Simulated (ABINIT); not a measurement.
Two runs on KCl (Sylvite).

It takes space group Fm-3m (No. 225, cubic). The conventional cell has a = 6.293 Å, b = 6.293 Å, c = 6.293 Å, α = 90.00°, β = 90.00°, γ = 90.00°. Nearest to K lie 6 Cl at 3.15 Å. Cl has 6 K at 3.15 Å nearest. Farther neighbours and most contacts between anions are not listed.

```xyz
2
Lattice="0.0000 3.1465 3.1465 3.1465 0.0000 3.1465 3.1465 3.1465 0.0000" Properties=species:S:1:pos:R:3 pbc="T T T"
K     0.0000    0.0000    0.0000
Cl    3.1465    3.1465    3.1465
```

The cell and positions come from the Crystallography Open Database and are kept as given unless a step says otherwise.

The first (ABINIT, G0W0 on PBE, norm-conserving files, 4×4×4 mesh, 55 bands, screening to 108.8 eV, Godby-Needs plasmon pole) moved the gap on the mesh from 5.19 eV to 7.90 eV.

**Question.** What gap does the second give (ABINIT, QSGW on PBE, norm-conserving files, 4×4×4 mesh, 55 bands, screening to 108.8 eV, Godby-Needs plasmon pole, carried to self-consistency)?

9.20 eV, that is +1.30 eV from the first. Updating levels and orbitals weakens the screening, and without vertex terms the gap overshoots.

In the updated screening the q = 0 part is built from Kohn-Sham bands under a rigid shift, the other q from the quasiparticle levels.

Measured cost of this study's runs, whether or not they are used above (ABINIT, PBE, KCl, 2 atoms, cutoff 33 Ha), all on 4 MPI ranks of Arm Neoverse V1, shared host:

| run | k-mesh | bands | screening cutoff | frequencies | runs | wall time |
| --- | --- | --- | --- | --- | --- | --- |
| SCF | 6×6×6 | – | – | – | 1 | 11 s |
| states at fixed density | 4×4×4 | 59 | – | – | 1 | 15 s |
| screening | 4×4×4 | 55 | 4 Ha | plasmon pole | 1 | 11 s |
| G0W0 self-energy | 4×4×4 | 55 | 4 Ha | plasmon pole | 1 | 4.1 s |
| QSGW self-energy, one cycle | 4×4×4 | 55 | 4 Ha | plasmon pole | 5 | 2.3 to 2.4 min each |
| screening, one cycle | 4×4×4 | 55 | 4 Ha | plasmon pole | 8 | 3.8 to 10 s each |

Each time is that of one step. Some steps read the files of earlier runs, which need not all be listed here.

[Paths, hosts, dates, memory and timing lines, banners, echoed tables and standing remarks are left out of the program output.]

[Logs are printed without paths, hosts, clocks, repeated set-up lines and the standing remarks that a program may print on its own settings, such as how far it seeks lower states.]

[Runs of the session that timed out or met a known fault of the program may be left out.]

[Hosts, paths, dates, database ids (printed as entryN), source tags and the programs' standing remarks are cut or masked in the printed files.]

[G0W0 gaps are taken among the corrected bands and points alone; a level outside them can change the order at an edge.]

[Where the unnamed code stands beside ABINIT at settings called matched, ABINIT's density can come from a denser mesh and the files from another edition; pairs whose starting gaps differed by over 0.03 eV were left out, so agreement reads better than it is.]
